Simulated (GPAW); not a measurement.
**Cost against accuracy in the optics of BAs**

Settings are changed, step by step, from a base run on BAs.

Main program and level: GPAW 26.7.0; DFT, PBE, plane-wave PAW (GPAW data sets), scalar-relativistic, RPA, optical limit.

**1. The starting structure**

It takes space group F-43m (No. 216, cubic). The conventional cell has a = 4.777 Å, b = 4.777 Å, c = 4.777 Å, α = 90.00°, β = 90.00°, γ = 90.00°. As has 4 B at 2.07 Å nearest. Nearest to B lie 4 As at 2.07 Å. Farther neighbours are not listed.

As a file:

```cif
data_structure
_symmetry_space_group_name_H-M 'P 1'
_symmetry_Int_Tables_number 1
_cell_length_a 3.3778
_cell_length_b 3.3778
_cell_length_c 3.3778
_cell_angle_alpha 60.000
_cell_angle_beta 60.000
_cell_angle_gamma 60.000
_cell_volume 27.25
loop_
_atom_site_label
_atom_site_type_symbol
_atom_site_fract_x
_atom_site_fract_y
_atom_site_fract_z
_atom_site_occupancy
As1 As 0.75000 0.75000 0.75000 1
B2 B 0.00000 0.00000 0.00000 1
```

**2. Ground state**

First the ground state: is it a metal or has it a gap?

This step: DFT, PBE, plane-wave PAW (GPAW data sets), scalar-relativistic, ground state (GPAW 26.7.0).

File gs.py:

```python
from ase import Atoms
from ase.dft.bandgap import bandgap
from gpaw import GPAW, PW, FermiDirac

atoms = Atoms(['As', 'B'],
              cell=[[0.000000000000, 2.388500000000, 2.388500000000],
                    [2.388500000000, 0.000000000000, 2.388500000000],
                    [2.388500000000, 2.388500000000, 0.000000000000]],
              scaled_positions=[[0.750000000000, 0.750000000000, 0.750000000000],
                                [0.000000000000, 0.000000000000, 0.000000000000]],
              pbc=[True, True, True])
atoms.calc = GPAW(mode=PW(500), xc='PBE', kpts={'size': (8, 8, 8), 'gamma': True},
                  occupations=FermiDirac(0.05), maxiter=150, txt='gs.txt')
print('energy (eV)', atoms.get_potential_energy())
print('Fermi level (eV)', atoms.calc.get_fermi_level())
print('valence electrons', atoms.calc.get_number_of_electrons())
print('gap (eV)', bandgap(atoms.calc, output=None)[0])
print('direct gap (eV)', bandgap(atoms.calc, direct=True, output=None)[0])
atoms.calc.write('gs.gpw')
```

The run is started by

```sh
OMP_NUM_THREADS=1 python gs.py
```

Numbers of over 12 decimals in the logs are rounded to 6 here.

The log of the run:

```text
__  _  _
 | _ |_)|_||  |
 |__||  | ||/\| - 26.7.0

Versions:
  Python: 3.12.14
  ASE:    3.29.0
  Numpy:  2.5.5
  Scipy:  1.18.1
  Libxc:  7.0.0

Input parameters:
  mode=PW(ecut=500.0),
  kpts=MonkhorstPack(size=(8, 8, 8), gamma=True),
  maxiter=150,
  occupations=Occupations(name='fermi-dirac', width=0.05, fixmagmom=False),
  xc=XC(name='PBE')

Diagonalizing LCAO Hamiltonian
Converting LCAO to pw mode

[...]
|          6 |        11.270 |     0.000 |
|          7 |        12.707 |     0.000 |

Gap: 1.198 eV
Transition (v -> c):
  (s=0, k=0, n=3, [0.00, 0.00, 0.00]) -> (s=0, k=12, n=4, [0.38, 0.38, 0.00])
Direct/indirect transitions are different
Direct gap: 3.293 eV
Transition at: (s=0, k=0, n=3, [0.00, 0.00, 0.00])

--- standard output ---
energy (eV) -11.392067
Fermi level (eV) 8.558514
valence electrons 8.0
gap (eV) 1.197699
direct gap (eV) 3.292756
[key lines of the parts left out:]
Converged in 8 steps
Free energy:     -11.392067
dipole moment: (-3.209793, -3.209793, -3.209793)  # |e|*Ang
```

It took 5.3 s on 1 thread of Arm Neoverse V1, shared host; peak memory 0.12 GiB.

Numbers from this step:

* energy: -11.39 eV
* Fermi energy: 8.559 eV
* gap on the k-mesh: 1.198 eV
* direct gap on the mesh: 3.293 eV
* electrons: 8

There is a gap, 1.20 eV on this mesh (points off the mesh can give less), so no carriers' term is needed.

**3. Bands for the response**

The response needs many more empty bands than the density does.

This step: DFT, PBE, plane-wave PAW (GPAW data sets), scalar-relativistic, bands at fixed density (GPAW 26.7.0).

File nscf.py:

```python
from ase.dft.bandgap import bandgap
from gpaw import GPAW, FermiDirac

calc = GPAW('gs.gpw').fixed_density(kpts={'size': (12, 12, 12), 'gamma': True}, nbands=26, convergence={'bands': 20},
                                    occupations=FermiDirac(0.001), txt='nscf.txt')
print('gap (eV)', bandgap(calc, output=None)[0])
print('direct gap (eV)', bandgap(calc, direct=True, output=None)[0])
print('top band over the Fermi level (eV)', min(calc.get_eigenvalues(kpt=k)[19] for k in range(len(calc.get_ibz_k_points()))) - calc.get_fermi_level())
calc.write('full.gpw', mode='all')
```

The run is started by

```sh
OMP_NUM_THREADS=1 python nscf.py
```

The log of the run:

```text
Diagonalizing LCAO Hamiltonian
Converting LCAO to pw mode
convergence criteria:
- Maximum integral of absolute [eigenst]ate change: 4e-08 eV^2 / valence electron
maximum number of iterations: 150

SCF iterations
|iter     |      energy | eigst |  dens |
|iter:   1||             | +3.20 |       |
|iter:   2||             | +1.51 |       |
|iter:   3||             | -0.80 |       |
|iter:   4||             | -2.47 |       |
|iter:   5||             | -4.36 |       |
|iter:   6||             | -5.86 |       |
|iter:   7||             | -7.16 |       |
|iter:   8||             | -8.16c|       |
SCF steps: 8
  __  _  _
 | _ |_)|_||  |
 |__||  | ||/\| - 26.7.0

Versions:
  Python: 3.12.14
  ASE:    3.29.0
  Numpy:  2.5.5
  Scipy:  1.18.1
  Libxc:  7.0.0

Input parameters:
  mode=PW(ecut=500.0),
  convergence={'bands': 20},
  gpts=array([18, 18, 18]),
  kpts=MonkhorstPack(size=(12, 12, 12), gamma=True),
  maxiter=150,
  nbands=26,
  occupations=Occupations(name='fermi-dirac', width=0.001, fixmagmom=False),
  parallel={},
  xc=XC(name='PBE')

--- standard output ---
gap (eV) 1.190634
direct gap (eV) 3.292756
top band over the Fermi level (eV) 26.810506
```

The job ended after 24 s (1 thread; peak memory 0.16 GiB).

Read-outs, printed or worked out from the files:

```
gap on the k-mesh : 1.191 eV
```

**4. Dielectric function, RPA**

Local fields let the induced charge screen the field inside the cell, which as a rule lowers ε, most along directions where the density is uneven.

This step: DFT, PBE, plane-wave PAW (GPAW data sets), scalar-relativistic, RPA, optical limit (GPAW 26.7.0).

File df.py:

```python
from gpaw.response.df import DielectricFunction

df = DielectricFunction('full.gpw', frequencies={'type': 'nonlinear', 'domega0': 0.03, 'omega2': 8},
                        ecut=60,
                        eta=0.1,
                        nbands=20,
                        txt='df.txt')
for direction in ['x']:
    df.get_dielectric_function(xc='RPA', direction=direction, filename=f'df_{direction}.csv')
```

The run is started by

```sh
OMP_NUM_THREADS=1 python df.py
```

The log of the run:

```text
Using integrator: PointIntegrator
NonLinearFrequencyDescriptor(from 0.000 to 51.418 eV, 469 points)
Nonperiodic BCs:  [False False False]
Using integrator: PointIntegrator
NonLinearFrequencyDescriptor(from 0.000 to 51.418 eV, 469 points)
Nonperiodic BCs:  [False False False]

Calculating chi0 body with:
    Ground state adapter containing:
    Number of spins: 1
    Number of kpoints: 1728
    Number of irreducible kpoints: 72
    Number of completely occupied states: 4
    Number of partially occupied states: 4

    Linear response parametrization:
    q_c: [0.0, 0.0, 0.0]
[...]
Calculating chi0 optical extensions with:
    Ground state adapter containing:
    Number of spins: 1
    Number of kpoints: 1728
    Number of irreducible kpoints: 72
    Number of completely occupied states: 4
    Number of partially occupied states: 4

    Linear response parametrization:
    Number of frequency points: 469
    Planewave cutoff: 60.0
    Number of bands: 20
    Number of planewaves: 27
    Broadening (eta): 0.1
Integrating chi0 head and wings.

Symmetries of q_c:
    Direct symmetries (Uq -> q): 24
    Indirect symmetries (TUq -> q): 24
In total 48 allowed symmetries.

72 groups of equivalent kpoints. 95.833333% reduction.

Integral kind: spectral function wings
```

It took 4.6 s on 1 thread; peak memory 0.21 GiB.

Read-outs, printed or worked out from the files:

* electronic dielectric constant ε∞, mean over x, y and z (by symmetry where fewer were run): 9.394
* main peak of Im epsilon, first axis: 5.571 eV

The Im ε, E ∥ x has structure finer than the step of the table below, so its rows give means over 0.5 eV, whole bins alone (the curve runs from 0 to 21.9 eV). Peaks (eV: height): 5.56: 37.4, 6.60: 24.8.

Values under the direct gap are tails of Lorentzian lines. Table of Im ε, E ∥ x by photon energy; means over each step:

photon energy (eV), Im ε, E ∥ x and a bar:
```
      0.5        0.0 
      1.0        0.1 
      1.5        0.1 
      2.0        0.2 
      2.5        0.3 
      3.0        0.7 #
      3.5        3.6 ####
      4.0        8.5 #########
      4.5       11.6 #############
      5.0       15.6 #################
      5.5       27.8 ##############################
      6.0       14.3 ###############
      6.5       19.7 #####################
      7.0       11.5 ############
      7.5        7.6 ########
      8.0        5.0 #####
      8.5        3.7 ####
      9.0        5.2 ######
      9.5        3.3 ####
     10.0        2.5 ###
     10.5        1.5 ##
     11.0        1.6 ##
     11.5        1.9 ##
     12.0        1.6 ##
     12.5        1.4 ##
     13.0        1.0 #
     13.5        1.1 #
     14.0        1.1 #
     14.5        0.7 #
     15.0        0.8 #
     15.5        0.7 #
     16.0        0.6 #
     16.5        0.7 #
     17.0        0.5 #
     17.5        0.5 
     18.0        0.4 
     18.5        0.4 
     19.0        0.5 
     19.5        0.4 
     20.0        0.4 
     20.5        0.3 
     21.0        0.3 
     21.5        0.3
```

**5. ALDA kernel**

ALDA on top of RPA lets exchange and correlation respond too.

This step: DFT, PBE, plane-wave PAW (GPAW data sets), scalar-relativistic, linear-response TDDFT with the ALDA kernel, optical limit (GPAW 26.7.0).

Changes to df.py since step 4:

```diff
@@ -8,2 +8,2 @@
 for direction in ['x']:
-    df.get_dielectric_function(xc='RPA', direction=direction, filename=f'df_{direction}.csv')
+    df.get_dielectric_function(xc='ALDA', direction=direction, filename=f'df_{direction}.csv')
```

The run is started by

```sh
OMP_NUM_THREADS=1 python df.py
```

The log of the run:

```text
Using integrator: PointIntegrator
NonLinearFrequencyDescriptor(from 0.000 to 51.418 eV, 469 points)
Nonperiodic BCs:  [False False False]
Using integrator: PointIntegrator
NonLinearFrequencyDescriptor(from 0.000 to 51.418 eV, 469 points)
Nonperiodic BCs:  [False False False]

Calculating chi0 body with:
    Ground state adapter containing:
    Number of spins: 1
    Number of kpoints: 1728
    Number of irreducible kpoints: 72
    Number of completely occupied states: 4
    Number of partially occupied states: 4

    Linear response parametrization:
    q_c: [0.0, 0.0, 0.0]
[...]
Calculating chi0 optical extensions with:
    Ground state adapter containing:
    Number of spins: 1
    Number of kpoints: 1728
    Number of irreducible kpoints: 72
    Number of completely occupied states: 4
    Number of partially occupied states: 4

    Linear response parametrization:
    Number of frequency points: 469
    Planewave cutoff: 60.0
    Number of bands: 20
    Number of planewaves: 27
    Broadening (eta): 0.1
Integrating chi0 head and wings.

Symmetries of q_c:
    Direct symmetries (Uq -> q): 24
    Indirect symmetries (TUq -> q): 24
In total 48 allowed symmetries.

72 groups of equivalent kpoints. 95.833333% reduction.

Integral kind: spectral function wings
```

Run time: 5.3 s. Hardware: 1 thread; peak memory 0.39 GiB.

Read-outs, printed or worked out from the files:

| Property | Result |
| --- | --- |
| electronic dielectric constant ε∞, mean over x, y and z (by symmetry where fewer were run) | 9.933 |
| main peak of Im epsilon, first axis | 5.541 eV |

The Im ε has structure finer than the step of the table below, so its rows give means over 1 eV, whole bins alone (the curve runs from 0 to 21.9 eV). Peaks (eV: height): base run 5.6: 37.4, 6.6: 24.8; ALDA kernel 5.6: 40.3, 6.5: 24.6.

The runs together. The Im ε by photon energy; means over each step:

| photon energy (eV) | base run | ALDA kernel |
| --- | --- | --- |
| 1 | 0.0628 | 0.0690 |
| 2 | 0.174 | 0.193 |
| 3 | 1.01 | 1.10 |
| 4 | 8.26 | 9.34 |
| 5 | 16.9 | 20.2 |
| 6 | 19.4 | 20.2 |
| 7 | 13.4 | 12.5 |
| 8 | 5.05 | 4.80 |
| 9 | 4.43 | 4.25 |
| 10 | 2.48 | 2.25 |
| 11 | 1.60 | 1.55 |
| 12 | 1.63 | 1.54 |
| 13 | 1.11 | 1.06 |
| 14 | 1.03 | 0.981 |
| 15 | 0.736 | 0.703 |
| 16 | 0.616 | 0.586 |
| 17 | 0.532 | 0.501 |
| 18 | 0.432 | 0.415 |
| 19 | 0.442 | 0.429 |
| 20 | 0.386 | 0.354 |
| 21 | 0.306 | 0.291 |

ε∞ goes from 9.39 to 9.93 and the main peak goes from 5.57 to 5.54 eV, at about the same cost with the bands' step included (this step alone took 5.3 s, against 4.6 s).

**6. Outcome**

```
electronic dielectric constant ε∞, mean over x, y and z (by symmetry where fewer were run) (RPA) : 9.39
main peak of Im epsilon, first axis                                                              : 5.57 eV
```

What this shows: ε∞ moves in “ALDA kernel” (+6 %). On the mesh the gap is 1.19 eV and the least direct gap 3.29 eV, so on this mesh the band edges lie at different points. In the base spectrum excitons and phonon-assisted transitions are missing; PBE gaps are as a rule too small, which pulls the onset down and ε∞ up. The sum runs over mesh points, so small or evenly spaced maxima can still be ripples of the mesh. Besides steps told in other documents, this task had 1 run with a known fault of program or setting; those not told in a step above aren't shown.

[Machine, clock and banner lines and Python warnings are left out of the logs.]

[Logs are printed without paths, hosts, clocks, repeated set-up lines and the standing remarks that a program may print on its own settings, such as how far it seeks lower states.]

[Hosts, paths, dates, database ids (printed as entryN), source tags and the programs' standing remarks are cut or masked in the printed files.]
